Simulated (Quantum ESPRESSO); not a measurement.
# The valence band of MgSe as photoemission sees it, part 6 of 18

Wanted: projected DOS of MgSe, weighted into photoemission and X-ray emission spectra, at several levels of theory.

Quantum ESPRESSO 7.5; DFT, PBEsol, plane waves, ultrasoft GBRV pseudopotentials, scalar-relativistic (the session's first sound run).

So far. Step 5 (The base run: bands): The path shows an indirect gap of 1.77 eV (valence top at Γ, conduction bottom at X). The least direct gap is 2.50 eV. Step 6 (With spin–orbit coupling: self-consistent run): The run ends at a pressure of 0.06 GPa.

The database entry behind the starting cell differs from later determinations by our own check (0.1 to 0.3 % short, probably kX units), so it need not match the best structure at ambient conditions.

### 7. With spin–orbit coupling: levels for the DOS

Level of this step: DFT, PBEsol, plane waves, norm-conserving PseudoDojo pseudopotentials, with spin-orbit coupling (Quantum ESPRESSO).

The levels for the density of states are solved on the fixed potential, without another SCF cycle.

The input, nscf.in:

```
&control
  calculation = 'nscf'
  prefix = 'pes'
  outdir = './tmp'
  pseudo_dir = './pp'
  verbosity = 'high'
/
&system
  ibrav = 0
  nat = 2
  ntyp = 2
  ecutwfc = 86.0
  ecutrho = 344.0
  occupations = 'smearing'
  nbnd = 42
  smearing = 'fd'
  degauss = 0.00147
  noncolin = .true.
  lspinorb = .true.
/
&electrons
  conv_thr = 1.2e-08
  mixing_beta = 0.5
  electron_maxstep = 120
  diago_full_acc = .true.
/
ATOMIC_SPECIES
Se 78.9710 Se.upf
Mg 24.3050 Mg.upf
CELL_PARAMETERS angstrom
 0.000000000 2.725500000 2.725500000
 2.725500000 0.000000000 2.725500000
 2.725500000 2.725500000 0.000000000
ATOMIC_POSITIONS crystal
Se 0.500000000 0.500000000 0.500000000
Mg 0.000000000 0.000000000 0.000000000
K_POINTS automatic
14 14 14 0 0 0
```

Started as:

```bash
> OMP_NUM_THREADS=1 mpirun -n 4 pw.x -nk 4 -in nscf.in > nscf.out
```

What it wrote:

```text
[banner, memory and clock lines left out]
Program PWSCF v.7.5 starts

          URL

     Atomic positions and unit cell read from directory:
     ./tmp/pes.save/

     Message from routine setup:
     using ibrav=0 with symmetry is DISCOURAGED, use correct ibrav instead

     G-vector sticks info

     bravais-lattice index     =            0
     lattice parameter (alat)  =       7.2838  a.u.
     unit-cell volume          =     273.2531 (a.u.)^3
     number of atoms/cell      =            2
     number of atomic types    =            2
     number of electrons       =        26.00
     number of Kohn-Sham states=           42
     kinetic-energy cutoff     =      86.0000  Ry
     charge density cutoff     =     344.0000  Ry
     Exchange-correlation= PBESOL
                           (   1   4  10   8   0   0   0)
     Non magnetic calculation with spin-orbit

     celldm(1)=   7.283834  celldm(2)=   0.000000  celldm(3)=   0.000000
     celldm(4)=   0.000000  celldm(5)=   0.000000  celldm(6)=   0.000000

     crystal axes: (cart. coord. in units of alat)
               a(1) = (   0.000000   0.707107   0.707107 )
               a(2) = (   0.707107   0.000000   0.707107 )
               a(3) = (   0.707107   0.707107   0.000000 )

     reciprocal axes: (cart. coord. in units 2 pi/alat)
               b(1) = ( -0.707107  0.707107  0.707107 )
               b(2) = (  0.707107 -0.707107  0.707107 )
               b(3) = (  0.707107  0.707107 -0.707107 )

     PseudoPot. # 1 for Se read from file:
     ./pp/Se.upf
     Pseudo is Norm-conserving + core correction, Zval = 16.0
     Generated using ONCVPSP code by D. R. Hamann
     Using radial grid of 1214 points, 10 beta functions with:
                l(1) =   0
                l(2) =   0
                l(3) =   1
                l(4) =   1
                l(5) =   1
                l(6) =   1
                l(7) =   2
                l(8) =   2
                l(9) =   2
               l(10) =   2

     PseudoPot. # 2 for Mg read from file:
     ./pp/Mg.upf
     Pseudo is Norm-conserving, Zval = 10.0
     Generated using ONCVPSP code by D. R. Hamann
     Using radial grid of 1510 points,  6 beta functions with:
                l(1) =   0
                l(2) =   0
                l(3) =   1
                l(4) =   1
                l(5) =   1
                l(6) =   1

     atomic species   valence    mass     pseudopotential
     Se               16.00    78.97100     Se( 1.00)
     Mg               10.00    24.30500     Mg( 1.00)

     48 Sym. Ops., with inversion, found

                                    s                        frac. trans.

      isym =  1     identity

 cryst.   s( 1) = (     1          0          0      )
                  (     0          1          0      )
                  (     0          0          1      )

 cart.    s( 1) = (  1.0000000 -0.0000000  0.0000000 )
                  ( -0.0000000  1.0000000  0.0000000 )
                  ( -0.0000000  0.0000000  1.0000000 )

      isym =  2     180 deg rotation - cart. axis [0,0,1]

 cryst.   s( 2) = (     0          1         -1      )
                  (     1          0         -1      )
                  (     0          0         -1      )

 cart.    s( 2) = ( -1.0000000  0.0000000  0.0000000 )
                  (  0.0000000 -1.0000000  0.0000000 )
                  (  0.0000000 -0.0000000  1.0000000 )

      isym =  3     180 deg rotation - cart. axis [0,1,0]

 cryst.   s( 3) = (     0         -1          1      )
                  (     0         -1          0      )
                  (     1         -1          0      )

 cart.    s( 3) = ( -1.0000000 -0.0000000 -0.0000000 )
                  (  0.0000000  1.0000000 -0.0000000 )
                  (  0.0000000  0.0000000 -1.0000000 )

      isym =  4     180 deg rotation - cart. axis [1,0,0]

 cryst.   s( 4) = (    -1          0          0      )
                  (    -1          0          1      )
                  (    -1          1          0      )

 cart.    s( 4) = (  1.0000000  0.0000000 -0.0000000 )
                  ( -0.0000000 -1.0000000 -0.0000000 )
                  ( -0.0000000 -0.0000000 -1.0000000 )

      isym =  5     180 deg rotation - cart. axis [1,1,0]

 cryst.   s( 5) = (    -1          0          1      )
[...]
cart.    s( 5) = ( -0.0000000  1.0000000 -0.0000000 )
[...]
isym =  6     180 deg rotation - cart. axis [1,-1,0]

 cryst.   s( 6) = (     0         -1          0      )
[...]
cart.    s( 6) = (  0.0000000 -1.0000000 -0.0000000 )
[...]
isym =  7      90 deg rotation - cart. axis [0,0,-1]

 cryst.   s( 7) = (     0          1          0      )
[...]
cart.    s( 7) = (  0.0000000  1.0000000  0.0000000 )
[...]
isym =  8      90 deg rotation - cart. axis [0,0,1]

 cryst.   s( 8) = (     1          0         -1      )
[...]
cart.    s( 8) = ( -0.0000000 -1.0000000  0.0000000 )
[...]
isym =  9     180 deg rotation - cart. axis [1,0,1]

 cryst.   s( 9) = (    -1          1          0      )
[...]
cart.    s( 9) = (  0.0000000  0.0000000  1.0000000 )
[...]
isym = 10     180 deg rotation - cart. axis [-1,0,1]

 cryst.   s(10) = (     0          0         -1      )
[...]
cart.    s(10) = ( -0.0000000  0.0000000 -1.0000000 )
[...]
isym = 11      90 deg rotation - cart. axis [0,1,0]

 cryst.   s(11) = (     0          0          1      )
[...]
cart.    s(11) = ( -0.0000000 -0.0000000  1.0000000 )
[...]
isym = 12      90 deg rotation - cart. axis [0,-1,0]

 cryst.   s(12) = (     1         -1          0      )
[...]
cart.    s(12) = (  0.0000000 -0.0000000 -1.0000000 )
[...]
isym = 13     180 deg rotation - cart. axis [0,1,1]

 cryst.   s(13) = (     1          0          0      )
[...]
cart.    s(13) = ( -1.0000000  0.0000000 -0.0000000 )
[...]
isym = 14     180 deg rotation - cart. axis [0,1,-1]

 cryst.   s(14) = (    -1          0          0      )
[...]
cart.    s(14) = ( -1.0000000 -0.0000000  0.0000000 )
[...]
isym = 15      90 deg rotation - cart. axis [-1,0,0]

 cryst.   s(15) = (     0         -1          1      )
[...]
cart.    s(15) = (  1.0000000 -0.0000000 -0.0000000 )
[...]
isym = 16      90 deg rotation - cart. axis [1,0,0]

[...]
-37.9505 -37.9505 -37.9456 -37.9456 -34.1584 -34.1584 -33.8705 -33.8705
   -33.8704 -33.8704  -4.9421  -4.9421   7.3911   7.3911   7.8841   7.8841
     8.0879   8.0879  10.9203  10.9203  15.1822  15.1822  15.4607  15.4607
    15.4665  15.4665  17.4167  17.4167  17.4288  17.4288  18.9701  18.9701
    19.3845  19.3845

     occupation numbers
     1.0000   1.0000   1.0000   1.0000   1.0000   1.0000   1.0000   1.0000
[...]
0.0000   0.0000

          k = 0.1010 0.1010-0.1010 (  3689 PWs)   bands (ev):

[...]
20.6748  20.6748

     occupation numbers
[...]
0.0000   0.0000

          k = 0.1515 0.1515-0.1515 (  3689 PWs)   bands (ev):

[...]
22.4197  22.4197

     occupation numbers
[...]
0.0000   0.0000

          k = 0.2020 0.2020-0.2020 (  3675 PWs)   bands (ev):

[...]
24.4050  24.4050

     occupation numbers
[...]
0.0000   0.0000

          k = 0.2525 0.2525-0.2525 (  3675 PWs)   bands (ev):

[...]
25.5296  25.5296

     occupation numbers
[...]
0.0000   0.0000

          k = 0.3030 0.3030-0.3030 (  3681 PWs)   bands (ev):

[...]
23.7945  23.7945

     occupation numbers
[...]
0.0000   0.0000

          k =-0.3536-0.3536 0.3536 (  3708 PWs)   bands (ev):

[...]
22.3090  22.3090

     occupation numbers
[...]
0.0000   0.0000

          k = 0.1010-0.0000 0.0000 (  3703 PWs)   bands (ev):

[...]
occupation numbers
[...]
k = 0.1515 0.0505-0.0505 (  3675 PWs)   bands (ev):

[...]
occupation numbers
[...]
k = 0.2020 0.1010-0.1010 (  3683 PWs)   bands (ev):

[...]
occupation numbers
[...]
k = 0.2525 0.1515-0.1515 (  3687 PWs)   bands (ev):

[...]
occupation numbers
[...]
k = 0.3030 0.2020-0.2020 (  3681 PWs)   bands (ev):

[...]
occupation numbers
[...]
k = 0.3536 0.2525-0.2525 (  3691 PWs)   bands (ev):

[...]
occupation numbers
[...]
k =-0.3030-0.4041 0.4041 (  3690 PWs)   bands (ev):

[...]
occupation numbers
[...]
k =-0.2525-0.3536 0.3536 (  3679 PWs)   bands (ev):

[...]
occupation numbers
[...]
k =-0.2020-0.3030 0.3030 (  3690 PWs)   bands (ev):

[...]
k =-0.1515-0.2525 0.2525 (  3680 PWs)   bands (ev):

[...]
k =-0.1010-0.2020 0.2020 (  3688 PWs)   bands (ev):

[...]
k =-0.0505-0.1515 0.1515 (  3686 PWs)   bands (ev):

[...]
k = 0.0000-0.1010 0.1010 (  3695 PWs)   bands (ev):

[...]
k = 0.2020-0.0000 0.0000 (  3683 PWs)   bands (ev):

[...]
k = 0.2525 0.0505-0.0505 (  3674 PWs)   bands (ev):

[...]
k = 0.3030 0.1010-0.1010 (  3684 PWs)   bands (ev):

[...]
k = 0.3536 0.1515-0.1515 (  3672 PWs)   bands (ev):

[...]
k = 0.4041 0.2020-0.2020 (  3685 PWs)   bands (ev):

[...]
k =-0.2525-0.4546 0.4546 (  3684 PWs)   bands (ev):

[...]
k =-0.2020-0.4041 0.4041 (  3677 PWs)   bands (ev):

[...]
k =-0.1515-0.3536 0.3536 (  3689 PWs)   bands (ev):

[...]
k =-0.1010-0.3030 0.3030 (  3672 PWs)   bands (ev):

[...]
k =-0.0505-0.2525 0.2525 (  3690 PWs)   bands (ev):

[...]
k =-0.0000-0.2020 0.2020 (  3683 PWs)   bands (ev):

[...]
k = 0.3030-0.0000 0.0000 (  3667 PWs)   bands (ev):

[...]
k = 0.3536 0.0505-0.0505 (  3674 PWs)   bands (ev):

[...]
k =-0.2020-0.5051 0.5051 (  3672 PWs)   bands (ev):

[...]
k =-0.1515-0.4546 0.4546 (  3675 PWs)   bands (ev):

[...]
k =-0.1010-0.4041 0.4041 (  3677 PWs)   bands (ev):

[...]
k = 0.4041-0.0000 0.0000 (  3663 PWs)   bands (ev):

[...]
k = 0.0000-0.4041 0.4041 (  3691 PWs)   bands (ev):

[...]
k = 0.5556 0.0505-0.0505 (  3670 PWs)   bands (ev):

[...]
k = 0.0000-0.5051 0.5051 (  3675 PWs)   bands (ev):

[...]
k = 0.6061-0.0000 0.0000 (  3664 PWs)   bands (ev):

[...]
k =-0.7071 0.0000 0.0000 (  3692 PWs)   bands (ev):

[...]
k = 0.2020 0.1010 0.0000 (  3680 PWs)   bands (ev):

[...]
k = 0.2525 0.1515-0.0505 (  3681 PWs)   bands (ev):

[...]
k = 0.3030 0.2020-0.1010 (  3680 PWs)   bands (ev):

[...]
k = 0.3536 0.2525-0.1515 (  3685 PWs)   bands (ev):

[...]
k = 0.3030 0.1010 0.0000 (  3672 PWs)   bands (ev):

[...]
k = 0.3536 0.1515-0.0505 (  3669 PWs)   bands (ev):

[...]
k = 0.4041 0.2020-0.1010 (  3680 PWs)   bands (ev):

[...]
k = 0.4041 0.1010-0.0000 (  3665 PWs)   bands (ev):

[...]
k = 0.4546 0.1515-0.0505 (  3676 PWs)   bands (ev):

[...]
k =-0.1010-0.4041 0.5051 (  3680 PWs)   bands (ev):

[...]
k =-0.0505-0.3536 0.4546 (  3676 PWs)   bands (ev):

[...]
k =-0.0000-0.3030 0.4041 (  3678 PWs)   bands (ev):

[...]
k = 0.5051 0.1010 0.0000 (  3676 PWs)   bands (ev):

[...]
occupation numbers
[...]
k =-0.1515-0.5556 0.6566 (  3677 PWs)   bands (ev):

[...]
occupation numbers
[...]
k =-0.1010-0.5051 0.6061 (  3683 PWs)   bands (ev):

[...]
occupation numbers
[...]
k =-0.0505-0.4546 0.5556 (  3683 PWs)   bands (ev):

[...]
occupation numbers
[...]
0.0000   0.0000

          k = 0.0000-0.4041 0.5051 (  3685 PWs)   bands (ev):

[...]
24.2245  24.2245

     occupation numbers
[...]
0.0000   0.0000

          k =-0.1010-0.6061 0.7071 (  3689 PWs)   bands (ev):

[...]
24.5630  24.5630

     occupation numbers
[...]
0.0000   0.0000

          k =-0.0505-0.5556 0.6566 (  3676 PWs)   bands (ev):

[...]
24.1411  24.1411

     occupation numbers
[...]
0.0000   0.0000

          k = 0.0000-0.5051 0.6061 (  3685 PWs)   bands (ev):

[...]
-37.9503 -37.9503 -37.9452 -37.9452 -34.1602 -34.1602 -33.8728 -33.8728
   -33.8718 -33.8718  -3.5247  -3.5247   4.0721   4.0721   4.9014   4.9014
     6.2389   6.2389  11.0535  11.0535  13.7472  13.7472  16.7561  16.7561
    17.8155  17.8155  19.2589  19.2589  21.4321  21.4321  23.8126  23.8126
    23.9088  23.9088

     occupation numbers
     1.0000   1.0000   1.0000   1.0000   1.0000   1.0000   1.0000   1.0000
     1.0000   1.0000   1.0000   1.0000   1.0000   1.0000   1.0000   1.0000
     1.0000   1.0000   1.0000   1.0000   1.0000   1.0000   1.0000   1.0000
     1.0000   1.0000   0.0000   0.0000   0.0000   0.0000   0.0000   0.0000
     0.0000   0.0000   0.0000   0.0000   0.0000   0
```

It took 85 s on 4 MPI ranks of Arm Neoverse V2, shared host.

Numbers from this step:

| Item | Value |
| --- | --- |
| Fermi energy | 9.027 eV |

(Part 6 of 18 ends here.)

[Logs are printed without paths, hosts, clocks, repeated set-up lines and the standing remarks that a program may print on its own settings, such as how far it seeks lower states.]

[Hosts, paths, dates, database ids (printed as entryN), source tags and the programs' standing remarks are cut or masked in the printed files.]

[Maps of the electrostatic potential energy from the unnamed code leave out the sawtooth potential of an applied field or a dipole correction, so their vacuum need not be flat; work functions include it.]

[Peak lists hold at most the 14 tallest peaks of each spectrum; further lines can be left out.]
